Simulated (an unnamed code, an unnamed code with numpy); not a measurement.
# WO3: band edges against volume, part 3 of 3

Aim: follow the gap, extrema and masses of WO3 with volume. The cell was relaxed beforehand at this level; its volume lies 0.5 % under that of the starting entry.

unnamed code; DFT PBEsol, scalar-relativistic, plane waves, PAW.

So far, gap on the ground-state mesh (eV): step 2 (tight relaxation) 0.582; step 4 (band mesh and path, V/V0 1.06) 0.508; step 5 (curvature at the band edges, V/V0 1.06) 0.508; step 8 (effective masses, V/V0 1.03) 0.544; step 11 (curvature at the band edges, V/V0 0.97) 0.620.

## 13. Band mesh and path, V/V0 0.94

The input, input.yaml:

```yaml
crystal:
  lattice:
    - [3.7217793719, 0.0, 0.0]
    - [0.0, 3.7217793719, 0.0]
    - [0.0, 0.0, 3.7217793719]
  atoms:
    - { symbol: W, position: [0.0, 0.0, 0.0] }
    - { symbol: O, position: [0.0, 0.0, 0.5] }
    - { symbol: O, position: [0.0, 0.5, 0.0] }
    - { symbol: O, position: [0.5, 0.0, 0.0] }
kpoints:
  mp_grid: { grid: [10, 10, 10] }
  band_path:
    path:
      - [[0.0, 0.0, 0.0], [0.0, 0.5, 0.0], [0.5, 0.5, 0.0], [0.0, 0.0, 0.0], [0.5, 0.5, 0.5], [0.0, 0.5, 0.0]]
      - [[0.5, 0.5, 0.5], [0.5, 0.5, 0.0]]
    npoints: 8
hamiltonian:
  xc: pbesol
scf:
  occupations: { method: gaussian, width: 0.01 }
  n_extra_bands: 10
output:
  eigenvalues: true
  boltztrap: { nscf_kmesh: [12, 12, 12] }
checkpoint:
  read: start.run
  write: ck
  compress: false
  write_wavefunctions: false
  write_every: 100000
```

Command:

```console
$ dft run input.yaml --threads 4 --pin off --max-ram 8192MiB --backend cpu --events-out ev --progress --plain --runs-dir out
```

Numbers of over 12 decimals in the logs are rounded to 6 here.

The log of the run:

```text
[...]
Crystal: 4 atoms, lattice volume = 51.553 Å³
Basis set: ecut = 420 eV, 1021 PW (Γ)
Bands: 26, of which v1, the nominal top of the filled ones, is band 16 counted from 1 (15 counted from 0)
Symmetry: 48 space group operations
[...]
k-points: 56 of 1000
[...]
--- Band table (eV; the first three rows and the last of 56) ---
  k-point 0: bands = [... 12 lower, 5.5792, 5.8382, 5.8382, 5.8382, 7.5424, 7.5424, 7.5424, 13.3255, ... 6 higher]
  k-point 1: bands = [... 12 lower, 5.4303, 5.5457, 5.7782, 5.7782, 7.5486, 8.1123, 8.1123, 13.3268, ... 6 higher]
  k-point 2: bands = [... 12 lower, 4.8267, 5.4578, 5.7692, 5.7692, 7.5649, 9.1829, 9.1829, 13.3304, ... 6 higher]
  k-point 55: bands = [... 12 lower, 1.0055, 6.8857, 6.8857, 6.8857, 12.9696, 12.9696, 12.9696, 15.8451, ... 6 higher]
[key lines of the parts left out:]
SCF converged after 2 iterations
Free energy (F): -11939.951453 eV
Fermi energy:    7.214081 eV
```

The job ended after 2.8 s (4 threads of Intel Xeon Platinum 8488C (Sapphire Rapids), shared host; peak memory 0.5 GiB; 9.7 s of CPU time).

## 14. Effective masses, V/V0 0.94

input.yaml, the sections that differ from step 13:

```yaml
kpoints:
  mp_grid: { grid: [10, 10, 10] }
output:
  eigenvalues: true
  eigenstates:
    kpoints:
      - [0.0, 0.0, 0.0]
      - [0.004738717, 0.0, 0.0]
      - [0.0, 0.004738717, 0.0]
      - [0.0, 0.0, 0.004738717]
      - [0.003350779, 0.003350779, 0.0]
      - [0.003350779, -0.003350779, 0.0]
      - [0.003350779, 0.0, 0.003350779]
      - [0.003350779, 0.0, -0.003350779]
      [... 98 more points cut here ...]
# crystal, hamiltonian, scf, checkpoint: as in step 13
```

The log of the run:

```text
[...]
Crystal: 4 atoms, lattice volume = 51.553 Å³
Basis set: ecut = 420 eV, 1021 PW (Γ)
Bands: 26, of which v1, the nominal top of the filled ones, is band 16 counted from 1 (15 counted from 0)
Symmetry: 48 space group operations
[...]
k-points: 56 of 1000
[...]
--- Band table (eV; the first three rows and the last of 56) ---
  k-point 0: bands = [... 12 lower, 5.5792, 5.8382, 5.8382, 5.8382, 7.5424, 7.5424, 7.5424, 13.3255, ... 6 higher]
  k-point 1: bands = [... 12 lower, 5.4303, 5.5457, 5.7782, 5.7782, 7.5486, 8.1123, 8.1123, 13.3268, ... 6 higher]
  k-point 2: bands = [... 12 lower, 4.8267, 5.4578, 5.7692, 5.7692, 7.5649, 9.1829, 9.1829, 13.3304, ... 6 higher]
  k-point 55: bands = [... 12 lower, 1.0055, 6.8857, 6.8857, 6.8857, 12.9696, 12.9696, 12.9696, 15.8451, ... 6 higher]
[key lines of the parts left out:]
SCF converged after 2 iterations
Free energy (F): -11939.951453 eV
Fermi energy:    7.214081 eV
```

Wall time 2.3 s (4 threads); peak memory 0.49 GiB.

Principal masses from central differences at 0.008 and 0.03 1/Å; none where several bands meet, where no mass tensor could be fitted or where the gap at the point is too small for a parabola. Band extrema:

```
      band  point    k1    k2    k3  valleys in the zone  degeneracy  E - E_VBM (eV)  direct gap there (eV)  m1 (m_e)  m2 (m_e)  m3 (m_e)  DOS mass of one valley (m_e)  conductivity mass (m_e)  non-parabolicity (1/eV)
conduction      Γ     0     0     0                    1           3          0.6567                  1.704         -         -         -                             -                        -                        -
   valence      R  -0.5  -0.5  -0.5                    1           3               0                  6.084         -         -         -                             -                        -                        -
```

At V/V0 = 0.94 the gap is 0.66 eV, from R to Γ, against 0.62 eV (R to Γ) at 0.97.

## 15. Another volume, V/V0 0.9

The next volume of the series.

The cell differs from the one that the last finished run ended in (a 3.722 → 3.668 Å, b 3.722 → 3.668 Å, c 3.722 → 3.668 Å).

The input, input.yaml:

```yaml
crystal:
  lattice:
    - [3.668221143, 0.0, 0.0]
    - [0.0, 3.668221143, 0.0]
    - [0.0, 0.0, 3.668221143]
  atoms:
    - { symbol: W, position: [0.0, 0.0, 0.0] }
    - { symbol: O, position: [0.0, 0.0, 0.5] }
    - { symbol: O, position: [0.0, 0.5, 0.0] }
    - { symbol: O, position: [0.5, 0.0, 0.0] }
kpoints:
  mp_grid: { grid: [10, 10, 10] }
hamiltonian:
  xc: pbesol
scf:
  occupations: { method: gaussian, width: 0.02 }
output:
  forces: true
  stress: true
  eigenvalues: true
```

The log of the run:

```text
[...]
Crystal: 4 atoms, lattice volume = 49.359 Å³
Basis set: ecut = 420 eV, 949 PW (Γ), exchange–correlation on 50×50×50 points (8 copies of the dense FFT grid, shifted against one another)
Bands: 20, of which v1, the nominal top of the filled ones, is band 16 counted from 1 (15 counted from 0)
Symmetry: 48 space group operations
[...]
k-points: 56 of 1000
[...]
P = ⅓ Tr σ = 32.9439 GPa (329.439 kbar)
--- Band table (eV; the first three rows and the last of 56) ---
  k-point 0: bands = [... 12 lower, 6.1182, 6.4772, 6.4772, 6.4772, 8.2182, 8.2182, 8.2182, 14.4246]
  k-point 1: bands = [... 12 lower, 6.0228, 6.0807, 6.4077, 6.4077, 8.2250, 8.8150, 8.8150, 14.5148]
  k-point 2: bands = [... 12 lower, 5.3467, 5.9848, 6.3905, 6.3905, 8.2431, 9.9457, 9.9457, 14.5187]
  k-point 55: bands = [... 12 lower, 1.3201, 7.5086, 7.5086, 7.5086, 13.9937, 13.9937, 13.9937, 16.3579]
[key lines of the parts left out:]
SCF converged after 7 iterations
Free energy (F): -11939.610102 eV
Fermi energy:    7.863444 eV
```

Wall time 1.2 s (4 threads); peak memory 0.5 GiB; 3.9 s of CPU time.

The run ends at a pressure of 32.94 GPa.

## 16. Bands over the whole zone, V/V0 0.9

input.yaml, the sections that differ from step 15:

```yaml
kpoints:
  mp_grid: { grid: [10, 10, 10] }
  band_path:
    path:
      - [[0.0, 0.0, 0.0], [0.0, 0.5, 0.0], [0.5, 0.5, 0.0], [0.0, 0.0, 0.0], [0.5, 0.5, 0.5], [0.0, 0.5, 0.0]]
      - [[0.5, 0.5, 0.5], [0.5, 0.5, 0.0]]
    npoints: 8
scf:
  occupations: { method: gaussian, width: 0.01 }
  n_extra_bands: 10
output:
  eigenvalues: true
  boltztrap: { nscf_kmesh: [12, 12, 12] }
checkpoint:
  read: start.run
  write: ck
  compress: false
  write_wavefunctions: false
  write_every: 100000
# crystal, hamiltonian: as in step 15
```

The log of the run:

```text
[...]
Crystal: 4 atoms, lattice volume = 49.359 Å³
Basis set: ecut = 420 eV, 949 PW (Γ)
Bands: 26, of which v1, the nominal top of the filled ones, is band 16 counted from 1 (15 counted from 0)
Symmetry: 48 space group operations
[...]
k-points: 56 of 1000
[...]
--- Band table (eV; the first three rows and the last of 56) ---
  k-point 0: bands = [... 12 lower, 6.1182, 6.4771, 6.4771, 6.4771, 8.2183, 8.2183, 8.2183, 14.4245, ... 6 higher]
  k-point 1: bands = [... 12 lower, 6.0227, 6.0807, 6.4076, 6.4076, 8.2252, 8.8152, 8.8152, 14.5145, ... 6 higher]
  k-point 2: bands = [... 12 lower, 5.3466, 5.9847, 6.3904, 6.3904, 8.2433, 9.9458, 9.9458, 14.5183, ... 6 higher]
  k-point 55: bands = [... 12 lower, 1.3200, 7.5085, 7.5085, 7.5085, 13.9939, 13.9939, 13.9939, 16.3577, ... 6 higher]
[key lines of the parts left out:]
SCF converged after 2 iterations
Free energy (F): -11939.609496 eV
Fermi energy:    7.863425 eV
```

Wall time 2.8 s (4 threads); peak memory 0.5 GiB; 9.5 s of CPU time.

Electronic bands along the path, in eV, zero at the Fermi level of the run; v1 is the highest filled band, c1 the lowest empty one:

```
    point     v4     v3     v2     v1    c1    c2    c3
        Γ  -1.75  -1.39  -1.39  -1.39  0.35  0.35  0.35
  halfway  -2.75  -1.94  -1.47  -1.47  0.39  2.67  2.67
        X  -2.97  -2.12  -1.47  -1.47  0.43  4.46  4.46
  halfway  -2.69  -2.30  -2.19  -1.05  2.71  4.47  5.06
        M  -2.60  -2.60  -2.30  -0.37  4.49  4.49  6.09
  halfway  -2.39  -2.33  -2.12  -1.24  2.59  2.79  3.67
        Γ  -1.75  -1.39  -1.39  -1.39  0.35  0.35  0.35
  halfway  -4.51  -1.42  -1.42  -1.09  3.46  3.81  3.81
        R  -6.54  -0.35  -0.35  -0.35  6.13  6.13  6.13
  halfway  -4.69  -1.30  -1.27  -0.91  3.71  4.98  5.18
        X  -2.97  -2.12  -1.47  -1.47  0.43  4.46  4.46
jump to R  -6.54  -0.35  -0.35  -0.35  6.13  6.13  6.13
  halfway  -5.19  -1.08  -1.08  -0.36  5.09  5.09  6.11
        M  -2.60  -2.60  -2.30  -0.37  4.49  4.49  6.09
```

The path shows an indirect gap of 0.71 eV (valence top at R, conduction bottom at Γ). The least direct gap is 1.74 eV.

## 17. Effective masses, V/V0 0.9

input.yaml, the sections that differ from step 16:

```yaml
kpoints:
  mp_grid: { grid: [10, 10, 10] }
output:
  eigenvalues: true
  eigenstates:
    kpoints:
      - [0.0, 0.0, 0.0]
      - [0.004670524, 0.0, 0.0]
      - [0.0, 0.004670524, 0.0]
      - [0.0, 0.0, 0.004670524]
      - [0.003302559, 0.003302559, 0.0]
      - [0.003302559, -0.003302559, 0.0]
      - [0.003302559, 0.0, 0.003302559]
      - [0.003302559, 0.0, -0.003302559]
      [... 98 more points cut here ...]
# crystal, hamiltonian, scf, checkpoint: as in step 16
```

The log of the run:

```text
[...]
Crystal: 4 atoms, lattice volume = 49.359 Å³
Basis set: ecut = 420 eV, 949 PW (Γ)
Bands: 26, of which v1, the nominal top of the filled ones, is band 16 counted from 1 (15 counted from 0)
Symmetry: 48 space group operations
[...]
k-points: 56 of 1000
[...]
--- Band table (eV; the first three rows and the last of 56) ---
  k-point 0: bands = [... 12 lower, 6.1182, 6.4771, 6.4771, 6.4771, 8.2183, 8.2183, 8.2183, 14.4245, ... 6 higher]
  k-point 1: bands = [... 12 lower, 6.0227, 6.0807, 6.4076, 6.4076, 8.2252, 8.8152, 8.8152, 14.5145, ... 6 higher]
  k-point 2: bands = [... 12 lower, 5.3466, 5.9847, 6.3904, 6.3904, 8.2433, 9.9458, 9.9458, 14.5183, ... 6 higher]
  k-point 55: bands = [... 12 lower, 1.3200, 7.5085, 7.5085, 7.5085, 13.9939, 13.9939, 13.9939, 16.3577, ... 6 higher]
[key lines of the parts left out:]
SCF converged after 2 iterations
Free energy (F): -11939.609496 eV
Fermi energy:    7.863425 eV
```

It took 2.5 s on 4 threads; peak memory 0.49 GiB.

At V/V0 = 0.9 the gap is 0.71 eV, from R to Γ, against 0.66 eV (R to Γ) at 0.94.

## 18. Another volume, V/V0 0.85

The next volume of the series.

The cell differs from the one that the last finished run ended in (a 3.668 → 3.599 Å, b 3.668 → 3.599 Å, c 3.668 → 3.599 Å).

The input, input.yaml:

```yaml
crystal:
  lattice:
    - [3.5989928333, 0.0, 0.0]
    - [0.0, 3.5989928333, 0.0]
    - [0.0, 0.0, 3.5989928333]
  atoms:
    - { symbol: W, position: [0.0, 0.0, 0.0] }
    - { symbol: O, position: [0.0, 0.0, 0.5] }
    - { symbol: O, position: [0.0, 0.5, 0.0] }
    - { symbol: O, position: [0.5, 0.0, 0.0] }
kpoints:
  mp_grid: { grid: [10, 10, 10] }
hamiltonian:
  xc: pbesol
scf:
  occupations: { method: gaussian, width: 0.02 }
output:
  forces: true
  stress: true
  eigenvalues: true
  write_density: true
  write_potential: true
  elf: true
  volumetric_format: npy
```

The log of the run:

```text
[...]
Crystal: 4 atoms, lattice volume = 46.617 Å³
Basis set: ecut = 420 eV, 925 PW (Γ), exchange–correlation on 50×50×50 points (8 copies of the dense FFT grid, shifted against one another)
Bands: 20, of which v1, the nominal top of the filled ones, is band 16 counted from 1 (15 counted from 0)
Symmetry: 48 space group operations
[...]
k-points: 56 of 1000
[...]
P = ⅓ Tr σ = 57.6131 GPa (576.131 kbar)
--- Band table (eV; the first three rows and the last of 56) ---
  k-point 0: bands = [... 12 lower, 6.8570, 7.3878, 7.3878, 7.3878, 9.1412, 9.1412, 9.1412, 15.3422]
  k-point 1: bands = [... 12 lower, 6.8148, 6.8647, 7.3116, 7.3116, 9.1491, 9.7763, 9.7763, 15.5367]
  k-point 2: bands = [... 12 lower, 6.0754, 6.7068, 7.2834, 7.2834, 9.1698, 10.9902, 10.9902, 16.0670]
  k-point 55: bands = [... 12 lower, 1.7507, 8.3668, 8.3668, 8.3668, 15.4052, 15.4052, 15.4052, 17.0551]
[key lines of the parts left out:]
SCF converged after 7 iterations
Free energy (F): -11938.844692 eV
Fermi energy:    8.754025 eV
```

Elapsed: 1.7 s, on 4 threads; peak memory 0.5 GiB; 5.6 s of CPU time.

The run ends at a pressure of 57.61 GPa.

## 19. Bands over the whole zone, V/V0 0.85

input.yaml, the sections that differ from step 18:

```yaml
kpoints:
  mp_grid: { grid: [10, 10, 10] }
  band_path:
    path:
      - [[0.0, 0.0, 0.0], [0.0, 0.5, 0.0], [0.5, 0.5, 0.0], [0.0, 0.0, 0.0], [0.5, 0.5, 0.5], [0.0, 0.5, 0.0]]
      - [[0.5, 0.5, 0.5], [0.5, 0.5, 0.0]]
    npoints: 8
scf:
  occupations: { method: gaussian, width: 0.01 }
  n_extra_bands: 10
output:
  eigenvalues: true
  boltztrap: { nscf_kmesh: [12, 12, 12] }
checkpoint:
  read: start.run
  write: ck
  compress: false
  write_wavefunctions: false
  write_every: 100000
# crystal, hamiltonian: as in step 18
```

The log of the run:

```text
[...]
Crystal: 4 atoms, lattice volume = 46.617 Å³
Basis set: ecut = 420 eV, 925 PW (Γ)
Bands: 26, of which v1, the nominal top of the filled ones, is band 16 counted from 1 (15 counted from 0)
Symmetry: 48 space group operations
[...]
k-points: 56 of 1000
[...]
--- Band table (eV; the first three rows and the last of 56) ---
  k-point 0: bands = [... 12 lower, 6.8569, 7.3877, 7.3877, 7.3877, 9.1414, 9.1414, 9.1414, 15.3420, ... 6 higher]
  k-point 1: bands = [... 12 lower, 6.8147, 6.8646, 7.3116, 7.3116, 9.1492, 9.7764, 9.7764, 15.5366, ... 6 higher]
  k-point 2: bands = [... 12 lower, 6.0754, 6.7068, 7.2834, 7.2834, 9.1699, 10.9903, 10.9903, 16.0669, ... 6 higher]
  k-point 55: bands = [... 12 lower, 1.7507, 8.3666, 8.3666, 8.3666, 15.4054, 15.4054, 15.4054, 17.0549, ... 6 higher]
[key lines of the parts left out:]
SCF converged after 2 iterations
Free energy (F): -11938.844058 eV
Fermi energy:    8.754010 eV
```

Wall time 2.7 s (4 threads); peak memory 0.49 GiB.

## 20. Curvature at the band edges, V/V0 0.85

input.yaml, the sections that differ from step 19:

```yaml
kpoints:
  mp_grid: { grid: [10, 10, 10] }
output:
  eigenvalues: true
  eigenstates:
    kpoints:
      - [0.0, 0.0, 0.0]
      - [0.00458238, 0.0, 0.0]
      - [0.0, 0.00458238, 0.0]
      - [0.0, 0.0, 0.00458238]
      - [0.003240232, 0.003240232, 0.0]
      - [0.003240232, -0.003240232, 0.0]
      - [0.003240232, 0.0, 0.003240232]
      - [0.003240232, 0.0, -0.003240232]
      [... 98 more points cut here ...]
# crystal, hamiltonian, scf, checkpoint: as in step 19
```

The log of the run:

```text
[...]
Crystal: 4 atoms, lattice volume = 46.617 Å³
Basis set: ecut = 420 eV, 925 PW (Γ)
Bands: 26, of which v1, the nominal top of the filled ones, is band 16 counted from 1 (15 counted from 0)
Symmetry: 48 space group operations
[...]
k-points: 56 of 1000
[...]
--- Band table (eV; the first three rows and the last of 56) ---
  k-point 0: bands = [... 12 lower, 6.8569, 7.3877, 7.3877, 7.3877, 9.1414, 9.1414, 9.1414, 15.3420, ... 6 higher]
  k-point 1: bands = [... 12 lower, 6.8147, 6.8646, 7.3116, 7.3116, 9.1492, 9.7764, 9.7764, 15.5366, ... 6 higher]
  k-point 2: bands = [... 12 lower, 6.0754, 6.7068, 7.2834, 7.2834, 9.1699, 10.9903, 10.9903, 16.0669, ... 6 higher]
  k-point 55: bands = [... 12 lower, 1.7507, 8.3666, 8.3666, 8.3666, 15.4054, 15.4054, 15.4054, 17.0549, ... 6 higher]
[key lines of the parts left out:]
SCF converged after 2 iterations
Free energy (F): -11938.844058 eV
Fermi energy:    8.754010 eV
```

Elapsed: 2.1 s, on 4 threads; peak memory 0.49 GiB; 7.3 s of CPU time.

At V/V0 = 0.85 the gap is 0.77 eV, from R to Γ, against 0.71 eV (R to Γ) at 0.9.

## 21. The series

This step: DFT PBEsol, scalar-relativistic, plane waves, PAW (unnamed code with numpy post-processing).

Series, by row:

```csv
V/V0,pressure (GPa),gap (eV),VBM,CBM,electron conductivity mass (m_e),hole conductivity mass (m_e)
1.06,-12.63,0.508,R,Γ,0.276,2.06
1.03,-6.84,0.5444,R,Γ,0.274,2.01
0.97,8.07,0.6197,R,Γ,0.271,1.9
0.94,17.57,0.6567,R,Γ,0.269,1.85
0.9,32.94,0.7098,R,Γ,0.268,1.78
0.85,57.61,0.7747,R,Γ,0.264,1.71
```

Table of gap by pressure:

| pressure (GPa) | gap (eV) |
| --- | --- |
| -12.6 | 0.508 |
| -6.8 | 0.544 |
| 8.1 | 0.620 |
| 17.6 | 0.657 |
| 32.9 | 0.710 |
| 57.6 | 0.775 |

## 22. Outcome

* V/V0, first and last: 1.06 and 0.85
* pressure (GPa), first and last: -12.63 and 57.61
* gap (eV), first and last: 0.508 and 0.7747
* electron conductivity mass (m_e), first and last: 0.276 and 0.264
* hole conductivity mass (m_e), first and last: 2.06 and 1.71

In words: A parabola through the 4 points from -12.6 to 17.6 GPa with the conduction minimum at Γ gives a gap of 0.58 eV and a slope of 5 meV/GPa at zero pressure. The gap opens with pressure over the whole range. A real crystal may change phase within this range. Semilocal functionals usually give gaps that are too small, and light masses that are too light along with them. Spin–orbit coupling is left out, which can shift and split bands of the heavier elements.

[Launcher and loader lines and one remark on files are left out of these logs.]

[Logs are printed without paths, hosts, clocks, repeated set-up lines and the standing remarks that a program may print on its own settings, such as how far it seeks lower states.]

[Hosts, paths, dates, database ids (printed as entryN), source tags and the programs' standing remarks are cut or masked in the printed files.]
